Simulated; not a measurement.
## Collinear magnetic orders of GaNi3

Does GaNi3 prefer parallel or opposed moments?

Program: an electronic-structure code. Level of theory: PBEsol; plane-wave spin-polarised DFT, collinear, PAW, self-consistent single point; PAW set soft_1. Results are calculated unless marked as measured.

## Step 1: The structure

The structure is cubic, space group Pm-3m (No. 221). The conventional cell has a = 3.537 Å, b = 3.537 Å, c = 3.537 Å, α = 90.00°, β = 90.00°, γ = 90.00°. Nearest to Ga lie 12 Ni at 2.50 Å. Ni has 8 Ni at 2.50 Å and 4 Ga at 2.50 Å nearest. Farther neighbours are not listed.

Coordinates:

```cif
data_structure
_symmetry_space_group_name_H-M 'P 1'
_symmetry_Int_Tables_number 1
_cell_length_a 3.5365
_cell_length_b 3.5365
_cell_length_c 3.5365
_cell_angle_alpha 90.000
_cell_angle_beta 90.000
_cell_angle_gamma 90.000
_cell_volume 44.23
loop_
_atom_site_label
_atom_site_type_symbol
_atom_site_fract_x
_atom_site_fract_y
_atom_site_fract_z
_atom_site_occupancy
Ga1 Ga 0.00000 0.00000 0.00000 1
Ni2 Ni 0.50000 0.00000 0.50000 1
Ni3 Ni 0.00000 0.50000 0.50000 1
Ni4 Ni 0.50000 0.50000 0.00000 1
```

## Step 2: Order 1, typed as ferro +++

The first start has every moment pointing the same way.

Contents of input.yaml:

```yaml
crystal:
  lattice:
    - [3.5365384233, 0.0, 0.0]
    - [0.0, 3.5365384233, 0.0]
    - [0.0, 0.0, 3.5365384233]
  atoms:
    - { symbol: Ga, position: [0.0, 0.0, 0.0] }
    - { symbol: Ni, position: [0.5, 0.0, 0.5], spin: 1.0 }
    - { symbol: Ni, position: [0.0, 0.5, 0.5], spin: 1.0 }
    - { symbol: Ni, position: [0.5, 0.5, 0.0], spin: 1.0 }
magnetization:
  spin_polarized: true
kpoints:
  mp_grid: { grid: [12, 12, 12] }
hamiltonian:
  xc: pbesol
  pseudopotentials: { kind: paw, paw: { folder: soft_1 }, xc_functional: pbe }
scf:
  occupations: { method: fermi_dirac, width: 0.1 }
  lower_state_search: "off"
checkpoint:
  write: ground.run
  compress: false
  write_wavefunctions: false
  write_every: 100000
```

Launch:

```bash
> dft run input.yaml --threads 4 --pin off --max-ram 8192MiB --backend cpu --events-out ev --progress --plain --runs-dir out
```

Numbers of over 12 decimals in the logs are rounded to 6 here.

What it wrote:

```text
Engine: dft, x86_64-unknown-linux-gnu
Pseudopotentials: kind: paw
Pseudopotential: Ga, paw, valence charge 13, recommended cutoff 420 eV (normal), soft_1/Ga.paw
Pseudopotential: Ni, paw, valence charge 18, recommended cutoff 420 eV (normal), soft_1/Ni.paw
Functional definition: PBEsol
  exchange = pbesol_x
  correlation = pbesol_c
Crystal: 4 atoms, lattice volume = 44.232 Å³
Basis set: ecut = 420 eV, 847 PW (Γ)
Bands: 42, of which v1, the nominal top of the filled ones, is band 34 counted from 1 (33 counted from 0)
Symmetry: 48 space group operations
Space group: Pm-3m (ITA 221), of the structure as read, at distance tolerance 3.5e-5 Å
Magnetic group: BNS 221.92 (UNI 1594), of the structure as read, at distance tolerance 3.5e-5 Å
k-points: 84 of 1728
Non-local potential: Ga, projectors of the file, l = 0: 2, l = 1: 2, l = 2: 3, l = 3: 1
Non-local potential: Ni, projectors of the file, l = 0: 3, l = 1: 2, l = 2: 3, l = 3: 1
PAW form: soft (Blöchl's): semilocal exchange-correlation on the pseudo side does not see the compensation charge
PAW frozen core: Ga, regenerated for the run's functional, and the local potential with it (the file was generated under x = pbe(κ = 0.804, μ = 0.219515), c = pbe(β = 0.066725))
PAW frozen core: Ni, regenerated for the run's functional, and the local potential with it (the file was generated under x = pbe(κ = 0.804, μ = 0.219515), c = pbe(β = 0.066725))
PAW one-centre angular grid: Ga, 590 points (default); XC on 64 Gauss nodes
PAW one-centre angular grid: Ni, 590 points (default); XC on 64 Gauss nodes
Initial density: superposition of atomic densities (chi_scale 0.1, normalization cell)
Starting moments: Σ|m| = 3 μB on 3 of 4 sites
Initial wavefunctions: pseudopotential atomic-orbital guess
Functional: x = pbesol(κ = 0.804, μ = 0.123457), c = pbesol(β = 0.046)
SCF iter   1: F=—  HF=-21159.883722 eV  |F-HF|=—  |Δ(HF+E_count)|=         —  Δρ=9.85e-2 (↑4.49e-2 ↓9.85e-2)  dr2=2.58e0  dr2_m=1.89e0  M=0.999 μB ∫|m|=1.228 μB  β_m=0.30  ethr=3.10e-3  ⟨swp⟩=5.4  Hψ=24430  notcnv=0  defer=77
preconditioner: auto → Kerker (q_TF=auto, 2.924 Å⁻¹)  [metal: Δε(μ)=0.015 eV  Ē_g=11.833 eV  σ=0.100 eV  W_gap=0.04  n_scr=18 (ndim 8)  ℏωp=36.6 eV  f_vac=0.000  D(μ)=3.31/eV (n_scr^D=32)]
spin=Collinear: Kerker preconditioning applied to the charge; magnetization (m = ρ↑ − ρ↓) channel mixes plain (no charge-response kernel on spin).
SCF iter   2: F=—  HF=-21159.599886 eV  |F-HF|=—  |Δ(HF+E_count)|=   2.84e-1  Δρ=5.32e-2 (↑5.32e-2 ↓4.79e-2)  dr2=6.57e-1  dr2_m=9.17e-1  M=1.015 μB ∫|m|=1.244 μB  β_m=0.30  ethr=3.10e-3  ⟨swp⟩=2.8  Hψ=12078  notcnv=0  defer=320
SCF iter   3: F=—  HF=-21159.530823 eV  |F-HF|=—  |Δ(HF+E_count)|=   6.91e-2  Δρ=4.08e-2 (↑3.70e-2 ↓4.08e-2)  dr2=4.14e-1  dr2_m=5.53e-1  M=0.947 μB ∫|m|=1.169 μB  β_m=0.30  ethr=9.81e-4  ⟨swp⟩=2.0  Hψ=7813  notcnv=0  defer=318
SCF iter   4: F=—  HF=-21159.432648 eV  |F-HF|=—  |Δ(HF+E_count)|=   9.82e-2  Δρ=2.98e-2 (↑2.98e-2 ↓2.35e-2)  dr2=1.55e-2  dr2_m=2.85e-1  M=0.943 μB ∫|m|=1.156 μB  β_m=0.30  ethr=6.17e-4  ⟨swp⟩=2.7  Hψ=11777  notcnv=0  defer=318
SCF iter   5: F=—  HF=-21159.446459 eV  |F-HF|=—  |Δ(HF+E_count)|=   1.38e-2  Δρ=2.31e-2 (↑2.31e-2 ↓1.96e-2)  dr2=5.83e-3  dr2_m=1.83e-1  M=0.893 μB ∫|m|=1.099 μB  β_m=0.30  ethr=2.31e-5  ⟨swp⟩=2.1  Hψ=10901  notcnv=0  defer=298
SCF iter   6: F=—  HF=-21159.456496 eV  |F-HF|=—  |Δ(HF+E_count)|=   1.00e-2  Δρ=1.83e-2 (↑1.83e-2 ↓1.60e-2)  dr2=2.94e-3  dr2_m=1.19e-1  M=0.852 μB ∫|m|=1.052 μB  β_m=0.30  ethr=8.69e-6  ⟨swp⟩=2.0  Hψ=12532  notcnv=0  defer=298
SCF iter   7: F=—  HF=-21159.463038 eV  |F-HF|=—  |Δ(HF+E_count)|=   6.54e-3  Δρ=1.46e-2 (↑1.39e-2 ↓1.46e-2)  dr2=1.63e-4  dr2_m=8.24e-2  M=0.811 μB ∫|m|=1.004 μB  β_m=0.30  ethr=4.39e-6  ⟨swp⟩=2.0  Hψ=8928  notcnv=0  defer=298
SCF iter   8: F=—  HF=-21159.467993 eV  |F-HF|=—  |Δ(HF+E_count)|=   4.95e-3  Δρ=1.23e-2 (↑1.15e-2 ↓1.23e-2)  dr2=1.37e-4  dr2_m=5.74e-2  M=0.777 μB ∫|m|=0.963 μB  β_m=0.30  ethr=2.44e-7  ⟨swp⟩=2.0  Hψ=12489  notcnv=0  defer=298
SCF iter   9: F=—  HF=-21159.471470 eV  |F-HF|=—  |Δ(HF+E_count)|=   3.48e-3  Δρ=1.04e-2 (↑9.70e-3 ↓1.04e-2)  dr2=1.64e-4  dr2_m=4.10e-2  M=0.747 μB ∫|m|=0.926 μB  β_m=0.30  ethr=2.05e-7  ⟨swp⟩=2.0  Hψ=12474  notcnv=0  defer=298
Mixer restart at iter 9: flushing history
spin-set hold released at iteration 9 (site moments contracting): the magnetisation degrees of freedom join the quasi-Newton model from the next iteration; the mixer history was flushed
[...]
SCF iter  22: F=-21159.483268 eV  HF=-21159.483268 eV  |F-HF|=2.23e-8  |Δ(HF+E_count)|=   3.03e-6  Δρ=1.54e-5 (↑1.54e-5 ↓8.24e-6)  dr2=3.00e-8  dr2_m=5.35e-8  M=0.042 μB ∫|m|=0.049 μB  β_m=0.85  ethr=3.63e-11  ⟨swp⟩=4.4  Hψ=25252  notcnv=0
iter 23 did not close the SCF: its close was put off for a magnetic moment that had not settled (scf_convergence_deferred on its scf_iter line)
SCF iter  23: F=-21159.483268 eV  HF=-21159.483268 eV  |F-HF|=1.34e-8  |Δ(HF+E_count)|=   8.44e-7  Δρ=7.76e-6 (↑2.33e-6 ↓7.76e-6)  dr2=1.99e-8  dr2_m=3.75e-9  M=0.015 μB ∫|m|=0.018 μB  β_m=0.93  ethr=3.63e-11  ⟨swp⟩=1.3  Hψ=27220  notcnv=0
iter 24 did not close the SCF: its close was put off for a magnetic moment that had not settled (scf_convergence_deferred on its scf_iter line)
SCF iter  24: F=-21159.483269 eV  HF=-21159.483269 eV  |F-HF|=4.75e-9  |Δ(HF+E_count)|=   7.72e-8  Δρ=2.78e-6 (↑2.78e-6 ↓1.30e-6)  dr2=1.55e-9  dr2_m=1.26e-9  M=0.009 μB ∫|m|=0.011 μB  β_m=0.75  ethr=2.97e-11  ⟨swp⟩=2.0  Hψ=23897  notcnv=0
iter 25 did not close the SCF: its close was put off for a magnetic moment that had not settled (scf_convergence_deferred on its scf_iter line)
SCF iter  25: F=-21159.483269 eV  HF=-21159.483269 eV  |F-HF|=2.13e-9  |Δ(HF+E_count)|=   3.21e-8  Δρ=1.52e-6 (↑1.52e-6 ↓7.60e-7)  dr2=9.82e-10  dr2_m=2.27e-10  M=0.004 μB ∫|m|=0.005 μB  β_m=0.62  ethr=2.32e-12  ⟨swp⟩=1.2  Hψ=26523  notcnv=0
iter 26 did not close the SCF: its close was put off for a magnetic moment that had not settled (scf_convergence_deferred on its scf_iter line)
SCF iter  26: F=-21159.483269 eV  HF=-21159.483269 eV  |F-HF|=5.46e-11  |Δ(HF+E_count)|=   2.82e-9  Δρ=8.18e-7 (↑4.89e-7 ↓8.18e-7)  dr2=1.37e-10  dr2_m=1.53e-10  M=0.004 μB ∫|m|=0.004 μB  β_m=0.73  ethr=1.47e-12  ⟨swp⟩=1.9  Hψ=23244  notcnv=0
SCF iter  27: F=-21159.483269 eV  HF=-21159.483269 eV  |F-HF|=2.04e-10  |Δ(HF+E_count)|=   6.18e-9  Δρ=7.15e-7 (↑7.15e-7 ↓3.11e-7)  dr2=2.62e-10  dr2_m=1.87e-11  M=0.001 μB ∫|m|=0.002 μB  ethr=1.00e-12  ⟨swp⟩=1.4  Hψ=26385  notcnv=0
SCF 1 converged in 27 iterations: F = -21159.483269 eV  dr2 = 2.62e-10
  greatest PAW one-centre occupation: 1.001 electrons in one spin orbital (limit 2), on the Ni atom at site 2 (counted from 0), in its partial waves of l = 1
SCF converged after 27 iterations
Magnetization: 0.0013 μB (33.5007 up, 33.4993 down)
Absolute magnetization: 0.0016 μB (∫|ρ↑−ρ↓|, with the PAW one-centre terms)
Spin contamination: 0.0000 ħ² per cell (⟨S²⟩ above its minimum at these occupations)
Per-site moments (μB) at R_I (Å): [(-2.2044899142817863e-5, 1.031543), (0.000473778, 1.031543), (0.000473778, 1.031543), (0.000473778, 1.031543)]
Free energy (F): -21159.483269 eV
Harris-Foulkes:  -21159.483269 eV  (|F-HF|=2.04e-10)
Internal energy: -21159.332767 eV  (E = F + TS)
E sigma→0 (E₀):  -21159.408018 eV
Entropy (-TS):   -0.150502 eV (-37.625 meV/atom)
Fermi energy:    17.400956 eV
--- Per-component energies (eV) ---
  E_band       = -812.015502
  E_kinetic    = 1139.087530
  E_local      = -9342.102442  (includes V_loc(G=0)·N_el)
  E_nonlocal   = -436.951301
  E_hartree    = 5262.787527
  E_xc         = -402.152512
  E_vxc        = -495.930344  (∫ρ·V_xc dr)
  E_paw        = -6820.262145  (= ΣΔE_a)
  E_vpaw       = -2201.698544  (= ΣTr[D̂ρ^β])
  E_aug_tail   = 0.002371  (compensation charges beyond the density's cutoff)
  E_ewald      = -10561.196642
  E_core_change = 1.454847  (= ΣΔE_core)
  E_smearing   = -0.150502  (= −TS)
  E_closure    = 0.000000  (closes the sum)
  Σ components = -21159.483269   (vs F -21159.483269, Δ=0.00e0)
```

Wall time 8.5 s (4 threads of Intel Xeon Platinum 8488C (Sapphire Rapids), shared host); peak memory 0.56 GiB; 31 s of CPU time.

The column dr2 measures how far the density is from self-consistency, as an energy; F and HF (Harris–Foulkes) agree once it is small.

Site moment by atom:

| atom | site moment (μB) |
| --- | --- |
| Ga1 | 0.0000 |
| Ni2 | 0.0005 |
| Ni3 | 0.0005 |
| Ni4 | 0.0005 |

The run ends non-magnetic by the rule used here (no moment over 0.15 μB; the largest is 0.000).

## Step 3: Order 2, typed as ferri ++−

Now an order with opposed moments, at the same cutoff and smearing.

input.yaml: that of step 2 with these lines changed.

```diff
@@ -9,3 +9,3 @@
     - { symbol: Ni, position: [0.0, 0.5, 0.5], spin: 1.0 }
-    - { symbol: Ni, position: [0.5, 0.5, 0.0], spin: 1.0 }
+    - { symbol: Ni, position: [0.5, 0.5, 0.0], spin: -1.0 }
 magnetization:
```

What it wrote:

```text
[...]
Crystal: 4 atoms, lattice volume = 44.232 Å³
Basis set: ecut = 420 eV, 847 PW (Γ)
Bands: 42, of which v1, the nominal top of the filled ones, is band 34 counted from 1 (33 counted from 0)
Symmetry: 16 space group operations
[...]
k-points: 196 of 1728
[...]
Starting moments: Σ|m| = 3 μB on 3 of 4 sites
[...]
SCF iter   1: F=—  HF=-21159.842453 eV  |F-HF|=—  |Δ(HF+E_count)|=         —  Δρ=8.38e-2 (↑7.57e-2 ↓8.38e-2)  dr2=2.76e0  dr2_m=2.06e0  M=0.467 μB ∫|m|=1.111 μB  β_m=0.30  ethr=3.10e-3  ⟨swp⟩=5.4  Hψ=56180  notcnv=0  defer=246
[...]
SCF iter  29: F=-21159.483269 eV  HF=-21159.483269 eV  |F-HF|=9.46e-11  |Δ(HF+E_count)|=   4.89e-9  Δρ=5.29e-7 (↑5.29e-7 ↓3.00e-7)  dr2=1.52e-10  dr2_m=3.57e-11  M=-0.001 μB ∫|m|=0.002 μB  ethr=2.30e-11  ⟨swp⟩=2.0  Hψ=55945  notcnv=0
SCF 1 converged in 29 iterations: F = -21159.483269 eV  dr2 = 1.52e-10
[...]
SCF converged after 29 iterations
Magnetization: -0.0013 μB (33.4993 up, 33.5007 down)
Absolute magnetization: 0.0015 μB (∫|ρ↑−ρ↓|, with the PAW one-centre terms)
[...]
Per-site moments (μB) at R_I (Å): [(2.175136573737876e-5, 1.031543), (-0.000469722, 1.031543), (-0.000469722, 1.031543), (-0.000472577, 1.031543)]
Free energy (F): -21159.483269 eV
[...]
Internal energy: -21159.332767 eV  (E = F + TS)
E sigma→0 (E₀):  -21159.408018 eV
Entropy (-TS):   -0.150502 eV (-37.625 meV/atom)
Fermi energy:    17.400950 eV
[...]
```

Elapsed: 25 s, on 4 threads; peak memory 0.8 GiB; 98 s of CPU time.

Site moment by atom:

| atom | site moment (μB) |
| --- | --- |
| Ga1 | 0.0000 |
| Ni2 | -0.0005 |
| Ni3 | -0.0005 |
| Ni4 | -0.0005 |

The run ends non-magnetic by the rule used here (no moment over 0.15 μB; the largest is 0.000).

## Step 4: Results

```json
{
  "lowest state found": "non-magnetic",
  "starts that kept a moment": "0 of 2"
}
```

What this shows: None of the 2 starts keeps a moment, so these runs find no magnetism at this level; orders in larger cells may still exist. The runs' energies spread over under 0.001 meV an atom.

**Limits.** Only free energies at a smearing of 0.1 eV are compared; with states at the Fermi level the differences shift at zero width. Only 1 distinct collinear end states were compared; further patterns, canted and longer-period orders are not in the ranking. The cell is a computed entry of a database, at its computed volume; whether it is the phase that this substance takes at low temperature was not checked, so the results belong to this structure alone. The program's own search for lower states was off in the run that this rests on.

[Logs and program files are shortened in this print: banners, set-up blocks, solver, clock and traceback lines can be left out without a mark of their own.]

[Logs are printed without paths, hosts, clocks, repeated set-up lines and the standing remarks that a program may print on its own settings, such as how far it seeks lower states.]

[Hosts, paths, dates, database ids (printed as entryN), source tags and the programs' standing remarks are cut or masked in the printed files.]

[Where a cell is said to come from a database of computed structures, the database is the Materials Project.]
